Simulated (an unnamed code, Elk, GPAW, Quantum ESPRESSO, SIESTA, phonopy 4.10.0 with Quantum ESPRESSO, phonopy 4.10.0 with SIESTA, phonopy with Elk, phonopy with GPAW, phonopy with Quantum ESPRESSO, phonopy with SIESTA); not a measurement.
## InAs (F-43m): zone-centre modes from displaced atoms

Wanted: relaxed cell and Γ modes of InAs (F-43m), from more than one program.

Program: Quantum ESPRESSO 7.5. Level of theory: DFT LDA, scalar-relativistic, plane waves, JTH PAW pseudopotentials (first level). Results are calculated unless marked as measured.

The database entry behind the starting cell differs from later determinations by our own check (about 0.4 % short), so it need not match the best structure at ambient conditions.

**1. Starting point**

Symmetry: F-43m, No. 216, cubic system. The conventional cell has a = 6.036 Å, b = 6.036 Å, c = 6.036 Å, α = 90.00°, β = 90.00°, γ = 90.00°. Nearest to In lie 4 As at 2.61 Å. As has 4 In at 2.61 Å nearest. Farther neighbours are not listed.

Structure file:

```cif
data_structure
_symmetry_space_group_name_H-M 'F-43m'
_symmetry_Int_Tables_number 216
_cell_length_a 6.0360
_cell_length_b 6.0360
_cell_length_c 6.0360
_cell_angle_alpha 90.000
_cell_angle_beta 90.000
_cell_angle_gamma 90.000
_cell_volume 219.91
loop_
_atom_site_label
_atom_site_type_symbol
_atom_site_symmetry_multiplicity
_atom_site_Wyckoff_symbol
_atom_site_fract_x
_atom_site_fract_y
_atom_site_fract_z
_atom_site_occupancy
In1 In 4 a 0.00000 0.00000 0.00000 1
As1 As 4 d 0.25000 0.25000 0.75000 1
```

**2. A first look**

A cheap run with smearing and empty bands tells whether the crystal has a gap, which sets the smearing width and the k meshes later on.

This step: DFT LDA, scalar-relativistic, plane waves, PAW; PAW set soft_1 (unnamed code).

File input.yaml:

```yaml
crystal:
  lattice:
    - [0.0, 3.018, 3.018]
    - [3.018, 0.0, 3.018]
    - [3.018, 3.018, 0.0]
  atoms:
    - { symbol: In, position: [0.0, 0.0, 0.0] }
    - { symbol: As, position: [0.25, 0.25, 0.25] }
kpoints:
  mp_grid: { grid: [6, 6, 6] }
hamiltonian:
  xc: lda
  pseudopotentials: { kind: paw, paw: { folder: soft_1 }, xc_functional: pbe }
scf:
  occupations: { method: gaussian, width: 0.1 }
output:
  forces: true
  stress: true
  eigenvalues: true
```

Started as:

```bash
$ dft run input.yaml --threads 2 --pin off --max-ram 5120MiB --backend cpu --events-out ev --progress --plain --runs-dir out
```

Numbers of over 12 decimals in the logs are rounded to 6 here.

Output:

```text
Engine: dft, x86_64-unknown-linux-gnu
Pseudopotentials: kind: paw
Pseudopotential: In, paw, valence charge 13, recommended cutoff 420 eV (normal), soft_1/In.paw
Pseudopotential: As, paw, valence charge 15, recommended cutoff 420 eV (normal), soft_1/As.paw
Functional definition: SPW92
  exchange = slater_x
  correlation = pw_c
Crystal: 2 atoms, lattice volume = 54.978 Å³
Basis set: ecut = 420 eV, 1067 PW (Γ)
Bands: 18, of which v1, the nominal top of the filled ones, is band 14 counted from 1 (13 counted from 0)
Symmetry: 24 space group operations
Space group: F-43m (ITA 216), of the structure as read, at distance tolerance 3.8e-5 Å
k-points: 16 of 216 (time reversal used)
Non-local potential: In, projectors of the file, l = 0: 2, l = 1: 2, l = 2: 2, l = 3: 1
Non-local potential: As, projectors of the file, l = 0: 2, l = 1: 2, l = 2: 3, l = 3: 1
[...]
E_ewald      = -2527.799418
  E_core_change = 2.359764  (= ΣΔE_core)
  E_smearing   = -0.000714  (= −TS)
  E_closure    = 0.000000  (closes the sum)
  Σ components = -10231.281986   (vs F -10231.281986, Δ=0.00e0)
--- Forces (eV/Å), atoms counted from 1 ---
  atom   1  In     0.00000000    -0.00000000    -0.00000000
  atom   2  As    -0.00000000     0.00000000    -0.00000000
  max |Σ_I F_I| component: 1.72e-16 eV/Å
--- Stress (GPa, compression-positive) ---
       -0.227611       0.000000      -0.000000
        0.000000      -0.227611       0.000000
       -0.000000       0.000000      -0.227611
  P = ⅓ Tr σ = -0.2276 GPa (-2.276 kbar)
--- Band table (eV; the first three rows and the last of 16) ---
  k-point 0: bands = [... 10 lower, -4.5333, 7.0238, 7.4402, 7.4402, 7.4402, 11.2715, 11.2715, 11.2715]
  k-point 1: bands = [... 10 lower, -4.2461, 4.8358, 7.1192, 7.1192, 8.5465, 11.6546, 11.7214, 11.7214]
  k-point 2: bands = [... 10 lower, -3.5330, 2.6041, 6.6320, 6.6320, 8.3913, 12.0941, 12.0941, 13.4588]
  k-point 15: bands = [... 10 lower, -2.4521, 1.5910, 4.5825, 4.6323, 10.4195, 10.7899, 13.7804, 14.3276]
[key lines of the parts left out:]
SCF converged after 7 iterations
Free energy (F): -10231.281986 eV
Fermi energy:    7.470690 eV
```

Wall time 0.38 s (2 threads of AMD EPYC 9B45 (Zen 5), shared host); peak memory 0.35 GiB; 0.66 s of CPU time.

Worked out from the results:

```yaml
pressure: -0.2276 GPa
volume_per_atom: 27.49 Å³
gap_on_the_k_mesh: 0 eV
```

No gap opens on this mesh, so smearing is kept; the start stands at -0.23 GPa.

**3. The level's own cell, Quantum ESPRESSO LDA**

A level has its own equilibrium cell, which is sought here; levels that aren't relaxed below take the first one's cell. Plane waves with JTH PAW potentials: the basis doesn't move with the atoms and converges with the cutoff.

This step: DFT LDA, scalar-relativistic, plane waves, JTH PAW pseudopotentials (Quantum ESPRESSO 7.5).

File relax.py:

```python
import os
import numpy as np
from ase.io import read, write
from ase.calculators.espresso import Espresso, EspressoProfile
from ase.constraints import FixSymmetry
from ase.optimize import BFGS
from ase.filters import FrechetCellFilter

def calculator(label):
    return Espresso(profile=EspressoProfile(command='mpirun -n 2 pw.x -nk 2', pseudo_dir=os.path.abspath('pseudo')), directory=label,
                    pseudopotentials={'In': 'In.upf', 'As': 'As.upf'}, kpts=(12, 12, 12),
                    input_data=dict(ecutwfc=54.0, ecutrho=270.0, occupations='smearing', smearing='fd', degauss=0.00735, conv_thr=1e-10,
                                    mixing_beta=0.7, electron_maxstep=200, tprnfor=True, tstress=True))

atoms = read('POSCAR')
atoms.set_constraint(FixSymmetry(atoms, symprec=1e-3))
atoms.calc = calculator('relax')
opt = BFGS(FrechetCellFilter(atoms), trajectory='relax.traj')
if not opt.run(fmax=0.002, steps=80):
    raise RuntimeError('relaxation not converged')
print('cell', atoms.cell.cellpar().round(4), 'volume per atom', round(atoms.get_volume() / len(atoms), 4))
```

File POSCAR:

```
In As
 1.0000000000000000
     0.0000000000000000    3.0179999999999998    3.0179999999999998
     3.0179999999999998    0.0000000000000000    3.0179999999999998
     3.0179999999999998    3.0179999999999998    0.0000000000000000
 In  As 
   1   1
Direct
  0.0000000000000000  0.0000000000000000 -0.0000000000000000
  0.2500000000000000  0.2500000000000000  0.2500000000000000
```

Started as:

```bash
$ python relax.py
```

Output:

```text
[clock times left out]
Step          Energy          fmax
BFGS:    0   -10219.985308        0.113728
BFGS:    1   -10219.985443        0.089180
BFGS:    2   -10219.985066        0.001972
cell [ 4.2521  4.2521  4.2521 60.     60.     60.    ] volume per atom 27.1803
```

The steps of the relaxation:

| step | energy less that of the first step (eV) | volume (Å³) |
| --- | --- | --- |
| 1 | 0.0000 | 54.98 |
| 2 | -0.0001 | 54.84 |
| 3 | 0.0002 | 54.36 |

| conventional cell, symmetrised | before | after | change |
| --- | --- | --- | --- |
| a (Å) | 6.036 | 6.013 | -0.4 % |
| b (Å) | 6.036 | 6.013 | -0.4 % |
| c (Å) | 6.036 | 6.013 | -0.4 % |
| volume (Å³/atom) | 27.49 | 27.18 | -1.1 % |

The relaxed structure:

```cif
data_structure
_symmetry_space_group_name_H-M 'P 1'
_symmetry_Int_Tables_number 1
_cell_length_a 4.2521
_cell_length_b 4.2521
_cell_length_c 4.2521
_cell_angle_alpha 60.000
_cell_angle_beta 60.000
_cell_angle_gamma 60.000
_cell_volume 54.36
loop_
_atom_site_label
_atom_site_type_symbol
_atom_site_fract_x
_atom_site_fract_y
_atom_site_fract_z
_atom_site_occupancy
In1 In 0.00000 0.00000 0.00000 1
As2 As 0.25000 0.25000 0.25000 1
```

Worked out from the results:

```
volume per atom : 27.18 Å³
```

The cutoff is raised for this step, since the stress converges more slowly than the forces and a low one would shrink the cell.

**4. Forces on displaced atoms, Quantum ESPRESSO LDA (own cell)**

At the zone centre all cells move alike, so single atoms of the unit cell are moved, by 0.01 Å along the few directions that symmetry leaves unlike.

File forces.py:

```python
import os
import numpy as np
from ase.io import read, write
from ase.calculators.espresso import Espresso, EspressoProfile
from glob import glob

def calculator(label):
    return Espresso(profile=EspressoProfile(command='mpirun -n 2 pw.x -nk 2', pseudo_dir=os.path.abspath('pseudo')), directory=label,
                    pseudopotentials={'In': 'In.upf', 'As': 'As.upf'}, kpts=(12, 12, 12),
                    input_data=dict(ecutwfc=40.0, ecutrho=200.0, occupations='smearing', smearing='fd', degauss=0.00735, conv_thr=1e-10,
                                    mixing_beta=0.7, electron_maxstep=200, tprnfor=True, tstress=False))

forces = []
for name in sorted(glob('POSCAR-*')):
    atoms = read(name, format='vasp')
    atoms.calc = calculator(name.replace('POSCAR', 'disp'))
    forces.append(atoms.get_forces())
    print(name, 'energy', round(atoms.get_potential_energy(), 6), 'eV  largest force', round(float(abs(forces[-1]).max()), 5), 'eV/A', flush=True)
np.save('forces.npy', np.array(forces))
```

File POSCAR:

```
In As
 1.0000000000000000
     0.0000000000000000    3.0066633000000005    3.0066632999999996
     3.0066632999999996    0.0000000000000000    3.0066633000000000
     3.0066633000000000    3.0066633000000005    0.0000000000000000
 In  As 
   1   1
Direct
  0.0000000000000000  0.0000000000000000  0.0000000000000000
  0.2500000000000001  0.2499999999999999  0.2500000000000000
```

File displace.py:

```python
import phonopy
from phonopy.interface.calculator import read_crystal_structure, write_supercells_with_displacements

cell, info = read_crystal_structure('POSCAR', interface_mode='vasp')
ph = phonopy.Phonopy(cell, supercell_matrix=[1, 1, 1], primitive_matrix='P')
ph.generate_displacements(distance=0.01)
write_supercells_with_displacements('vasp', ph.supercell, ph.supercells_with_displacements)
ph.save('phonopy_disp.yaml')
print(len(ph.supercells_with_displacements), 'displaced supercells of', len(ph.supercell), 'atoms')
```

Started as:

```bash
$ python displace.py
$ python forces.py
```

Output:

```text
POSCAR-001 energy -10219.960032 eV  largest force 0.0553 eV/A
POSCAR-002 energy -10219.960032 eV  largest force 0.05536 eV/A
```

The largest force component is 0.055 eV/Å. The forces are taken at 40 Ry, well under the cutoff of the relaxation, so they carry a larger basis error.

**5. From forces to phonons, Quantum ESPRESSO LDA (own cell)**

Forces over shifts give the constants, symmetry fills in the rest, and the drift of the forces is removed so that the acoustic modes vanish at Γ.

File phonons.py:

```python
import numpy as np
import phonopy

ph = phonopy.load('phonopy_disp.yaml', produce_fc=False, is_nac=False)
f = np.load('forces.npy')
ph.forces = f - f.mean(axis=1, keepdims=True)
ph.produce_force_constants()
ph.symmetrize_force_constants()
ph.run_qpoints([[0, 0, 0]])
print('THz', np.round(ph.qpoints.frequencies[0], 3))
ph.set_irreps([0, 0, 0], degeneracy_tolerance=0.05)
ph.show_irreps()
```

Started as:

```bash
$ python phonons.py
```

Output:

```text
THz [-0.     0.     0.     6.494  6.494  6.494]

-------------------------------
  Irreducible representations
-------------------------------
q-point: [0. 0. 0.]
Point group: -43m
Point group at q-point: -43m

Original rotation matrices:

     1         2         3         4         5         6
 --------  --------  --------  --------  --------  --------
  1  0  0   0  1  0   0  0  1  -1 -1 -1  -1 -1 -1   1  0  0
  0  1  0   0  0  1  -1 -1 -1   1  0  0   0  0  1  -1 -1 -1
  0  0  1  -1 -1 -1   1  0  0   0  1  0   0  1  0   0  0  1

     7         8         9        10        11        12
 --------  --------  --------  --------  --------  --------
  0  1  0   0  0  1  -1 -1 -1   1  0  0   0  1  0   0  0  1
  1  0  0   0  1  0   1  0  0   0  1  0   0  0  1  -1 -1 -1
 -1 -1 -1   1  0  0   0  0  1  -1 -1 -1   1  0  0   0  1  0

    13        14        15        16        17        18
 --------  --------  --------  --------  --------  --------
  1  0  0   0  1  0   0  0  1  -1 -1 -1   0  1  0   0  0  1
 -1 -1 -1   1  0  0   0  1  0   0  0  1  -1 -1 -1   1  0  0
  0  1  0   0  0  1  -1 -1 -1   1  0  0   0  0  1  -1 -1 -1

    19        20        21        22        23        24
 --------  --------  --------  --------  --------  --------
 -1 -1 -1   1  0  0   0  0  1  -1 -1 -1   1  0  0   0  1  0
  0  1  0   0  0  1   1  0  0   0  1  0   0  0  1  -1 -1 -1
  1  0  0   0  1  0   0  1  0   0  0  1  -1 -1 -1   1  0  0

Transformation matrix:

 0.000  0.500  0.500
-0.500 -0.500  0.000
 0.500  0.000  0.500

Rotation matrices after transformation matrix:

     E        S4        C2        S4        C2        sgd
 --------  --------  --------  --------  --------  --------
  1  0  0   0  1  0  -1  0  0   0 -1  0   1  0  0   0  1  0
  0  1  0  -1  0  0   0 -1  0   1  0  0   0 -1  0   1  0  0
  0  0  1   0  0 -1   0  0  1   0  0 -1   0  0 -1   0  0  1

    C2        sgd       C3        sgd       C3        S4
 --------  --------  --------  --------  --------  --------
 -1  0  0   0 -1  0   0  0  1   0  0 -1   0  0  1   0  0 -1
  0  1  0  -1  0  0   1  0  0   0  1  0  -1  0  0   0 -1  0
  0  0 -1   0  0  1   0  1  0  -1  0  0   0 -1  0   1  0  0

    C3        sgd       C3        S4        C3        S4
 --------  --------  --------  --------  --------  --------
  0  0 -1   0  0  1   0  0 -1   0  0  1   0  1  0  -1  0  0
  1  0  0   0  1  0  -1  0  0   0 -1  0   0  0  1   0  0 -1
  0 -1  0   1  0  0   0  1  0  -1  0  0   1  0  0   0  1  0

    C3        sgd       C3        sgd       C3        S4
 --------  --------  --------  --------  --------  --------
  0 -1  0   1  0  0   0 -1  0   1  0  0   0  1  0  -1  0  0
  0  0  1   0  0 -1   0  0 -1   0  0  1   0  0 -1   0  0  1
 -1  0  0   0 -1  0   1  0  0   0  1  0  -1  0  0   0 -1  0

Character table:

  1 (  -0.000): T2
    ( 3,   0.0) ( 1, 180.0) ( 1, 180.0) ( 1, 180.0) ( 1, 180.0) ( 1,   0.0)
    ( 1, 180.0) ( 1,   0.0) ( 0,   0.0) ( 1,   0.0) ( 0,   0.0) ( 1, 180.0)
    ( 0,   0.0) ( 1,   0.0) ( 0,   0.0) ( 1, 180.0) ( 0,   0.0) ( 1, 180.0)
    ( 0,   0.0) ( 1,   0.0) ( 0,   0.0) ( 1,   0.0) ( 0,   0.0) ( 1, 180.0)

  4 (   6.494): T2
    ( 3,   0.0) ( 1, 180.0) ( 1, 180.0) ( 1, 180.0) ( 1, 180.0) ( 1,   0.0)
    ( 1, 180.0) ( 1,   0.0) ( 0,   0.0) ( 1,   0.0) ( 0,   0.0) ( 1, 180.0)
    ( 0,   0.0) ( 1,   0.0) ( 0,   0.0) ( 1, 180.0) ( 0,   0.0) ( 1, 180.0)
    ( 0,   0.0) ( 1,   0.0) ( 0,   0.0) ( 1,   0.0) ( 0,   0.0) ( 1, 180.0)
```

Numbers from this step:

```
highest optical zone-centre mode (no LO-TO term) : 216.6 cm⁻¹
lowest optical zone-centre mode                  : 216.6 cm⁻¹
```

No LO-TO term; unit eigenvectors of the mass-weighted matrix. The modes at Γ (shares of kinetic energy by element, %):

| mode | frequency (cm⁻¹) | symmetry | In % | As % |
| --- | --- | --- | --- | --- |
| 1 | 0.0 | T2 | 61 | 39 |
| 2 | 0.0 | T2 | 61 | 39 |
| 3 | 0.0 | T2 | 61 | 39 |
| 4 | 216.6 | T2 | 39 | 61 |
| 5 | 216.6 | T2 | 39 | 61 |
| 6 | 216.6 | T2 | 39 | 61 |

Displacements in mode 5 (216.6 cm⁻¹), the largest set to 1:
```
In1  0.00 -0.65  0.00
As2  0.00  1.00  0.00
```

The lowest optical mode at Γ lies at 217 cm⁻¹.

**6. Forces on displaced atoms, SIESTA LDA SZP**

Strictly confined atomic orbitals (SZP) keep the basis small; forces then carry an error of the basis and a ripple from the real-space grid.

This step: DFT LDA, numerical atomic orbitals (SZP), PseudoDojo norm-conserving pseudopotentials converted to PSML (SIESTA 5.4.2).

File forces.py:

```python
import os
import numpy as np
from ase.io import read, write
from ase.units import Rydberg
from ase.calculators.siesta import Siesta
from ase.calculators.siesta.parameters import Species
from glob import glob

def calculator(label):
    return Siesta(label='siesta', directory=label, command='mpirun -n 2 siesta < PREFIX.fdf > PREFIX.out', xc='PW92', basis_set='SZP',
                  energy_shift=0.005 * Rydberg, mesh_cutoff=800 * Rydberg, spin='non-polarized', pseudo_path=os.path.abspath('pseudo'), symlink_pseudos=True,
                  species=[Species(symbol=e, basis_set='SZP', pseudopotential=e + '.psml') for e in ['In', 'As']],
                  fdf_arguments={'kgrid.MonkhorstPack': ['12 0 0 0.0', '0 12 0 0.0', '0 0 12 0.0'], 'SCF.DM.Tolerance': 1e-6, 'MaxSCFIterations': 200, 'SCF.MustConverge': True,
                                 'ElectronicTemperature': '0.1 eV', 'SCF.Mixer.Weight': 0.2, 'SCF.Mixer.History': 8, 'Diag.ParallelOverK': True,
                                 'Grid.CellSampling': ['0.5 0.5 0.0', '0.5 0.0 0.5', '0.0 0.5 0.5']})

forces = []
for name in sorted(glob('POSCAR-*')):
    atoms = read(name, format='vasp')
    atoms.calc = calculator(name.replace('POSCAR', 'disp'))
    forces.append(atoms.get_forces())
    print(name, 'energy', round(atoms.get_potential_energy(), 6), 'eV  largest force', round(float(abs(forces[-1]).max()), 5), 'eV/A', flush=True)
np.save('forces.npy', np.array(forces))
```

POSCAR is that of step 4.

displace.py is that of step 4.

Started as:

```bash
$ python displace.py
$ python forces.py
```

Output:

```text
POSCAR-001 energy -4685.334004 eV  largest force 0.06532 eV/A
POSCAR-002 energy -4685.334004 eV  largest force 0.06515 eV/A
```

Worked out from the results:

```
net force left over, by displaced cell : 3.30e-4, 2.10e-4 eV/Å
```

The largest force component is 0.065 eV/Å.

**7. From forces to phonons, SIESTA LDA SZP**

phonons.py is that of step 5.

Started as:

```bash
$ python phonons.py
```

Output:

```text
THz [0.    0.    0.    7.047 7.047 7.047]

-------------------------------
  Irreducible representations
-------------------------------
q-point: [0. 0. 0.]
Point group: -43m
Point group at q-point: -43m

Original rotation matrices:

     1         2         3         4         5         6
 --------  --------  --------  --------  --------  --------
  1  0  0   0  1  0   0  0  1  -1 -1 -1  -1 -1 -1   1  0  0
  0  1  0   0  0  1  -1 -1 -1   1  0  0   0  0  1  -1 -1 -1
  0  0  1  -1 -1 -1   1  0  0   0  1  0   0  1  0   0  0  1

     7         8         9        10        11        12
 --------  --------  --------  --------  --------  --------
  0  1  0   0  0  1  -1 -1 -1   1  0  0   0  1  0   0  0  1
  1  0  0   0  1  0   1  0  0   0  1  0   0  0  1  -1 -1 -1
 -1 -1 -1   1  0  0   0  0  1  -1 -1 -1   1  0  0   0  1  0

    13        14        15        16        17        18
 --------  --------  --------  --------  --------  --------
  1  0  0   0  1  0   0  0  1  -1 -1 -1   0  1  0   0  0  1
 -1 -1 -1   1  0  0   0  1  0   0  0  1  -1 -1 -1   1  0  0
  0  1  0   0  0  1  -1 -1 -1   1  0  0   0  0  1  -1 -1 -1

    19        20        21        22        23        24
 --------  --------  --------  --------  --------  --------
 -1 -1 -1   1  0  0   0  0  1  -1 -1 -1   1  0  0   0  1  0
  0  1  0   0  0  1   1  0  0   0  1  0   0  0  1  -1 -1 -1
  1  0  0   0  1  0   0  1  0   0  0  1  -1 -1 -1   1  0  0

Transformation matrix:

 0.000  0.500  0.500
-0.500 -0.500  0.000
 0.500  0.000  0.500

Rotation matrices after transformation matrix:

     E        S4        C2        S4        C2        sgd
 --------  --------  --------  --------  --------  --------
  1  0  0   0  1  0  -1  0  0   0 -1  0   1  0  0   0  1  0
  0  1  0  -1  0  0   0 -1  0   1  0  0   0 -1  0   1  0  0
  0  0  1   0  0 -1   0  0  1   0  0 -1   0  0 -1   0  0  1

    C2        sgd       C3        sgd       C3        S4
 --------  --------  --------  --------  --------  --------
 -1  0  0   0 -1  0   0  0  1   0  0 -1   0  0  1   0  0 -1
  0  1  0  -1  0  0   1  0  0   0  1  0  -1  0  0   0 -1  0
  0  0 -1   0  0  1   0  1  0  -1  0  0   0 -1  0   1  0  0

    C3        sgd       C3        S4        C3        S4
 --------  --------  --------  --------  --------  --------
  0  0 -1   0  0  1   0  0 -1   0  0  1   0  1  0  -1  0  0
  1  0  0   0  1  0  -1  0  0   0 -1  0   0  0  1   0  0 -1
  0 -1  0   1  0  0   0  1  0  -1  0  0   1  0  0   0  1  0

    C3        sgd       C3        sgd       C3        S4
 --------  --------  --------  --------  --------  --------
  0 -1  0   1  0  0   0 -1  0   1  0  0   0  1  0  -1  0  0
  0  0  1   0  0 -1   0  0 -1   0  0  1   0  0 -1   0  0  1
 -1  0  0   0 -1  0   1  0  0   0  1  0  -1  0  0   0 -1  0

Character table:

  1 (  -0.000): T2
    ( 3,   0.0) ( 1, 180.0) ( 1, 180.0) ( 1, 180.0) ( 1, 180.0) ( 1,   0.0)
    ( 1, 180.0) ( 1,   0.0) ( 0,   0.0) ( 1,   0.0) ( 0,   0.0) ( 1, 180.0)
    ( 0,   0.0) ( 1,   0.0) ( 0,   0.0) ( 1, 180.0) ( 0,   0.0) ( 1, 180.0)
    ( 0,   0.0) ( 1,   0.0) ( 0,   0.0) ( 1,   0.0) ( 0,   0.0) ( 1, 180.0)

  4 (   7.047): T2
    ( 3,   0.0) ( 1, 180.0) ( 1, 180.0) ( 1, 180.0) ( 1, 180.0) ( 1,   0.0)
    ( 1, 180.0) ( 1,   0.0) ( 0,   0.0) ( 1,   0.0) ( 0,   0.0) ( 1, 180.0)
    ( 0,   0.0) ( 1,   0.0) ( 0,   0.0) ( 1, 180.0) ( 0,   0.0) ( 1, 180.0)
    ( 0,   0.0) ( 1,   0.0) ( 0,   0.0) ( 1,   0.0) ( 0,   0.0) ( 1, 180.0)
```

Numbers from this step:

```yaml
highest_optical_zone_centre_mode_no_lo_to_term: 235.1 cm⁻¹
lowest_optical_zone_centre_mode: 235.1 cm⁻¹
```

No LO-TO term; unit eigenvectors of the mass-weighted matrix. Modes at Γ, with each element's share of the kinetic energy:

| mode | frequency (cm⁻¹) | symmetry | In % | As % |
| --- | --- | --- | --- | --- |
| 1 | 0.0 | T2 | 61 | 39 |
| 2 | 0.0 | T2 | 61 | 39 |
| 3 | 0.0 | T2 | 61 | 39 |
| 4 | 235.1 | T2 | 39 | 61 |
| 5 | 235.1 | T2 | 39 | 61 |
| 6 | 235.1 | T2 | 39 | 61 |

The highest optical mode goes from 217 cm⁻¹ in the first level to 235 cm⁻¹ in the same cell.

(Part 1 of 2 ends here.)

[Host names and launcher messages were left out of these logs when they were recorded.]

[Logs are printed without paths, hosts, clocks, repeated set-up lines and the standing remarks that a program may print on its own settings, such as how far it seeks lower states.]

[Hosts, paths, dates, database ids (printed as entryN), source tags and the programs' standing remarks are cut or masked in the printed files.]
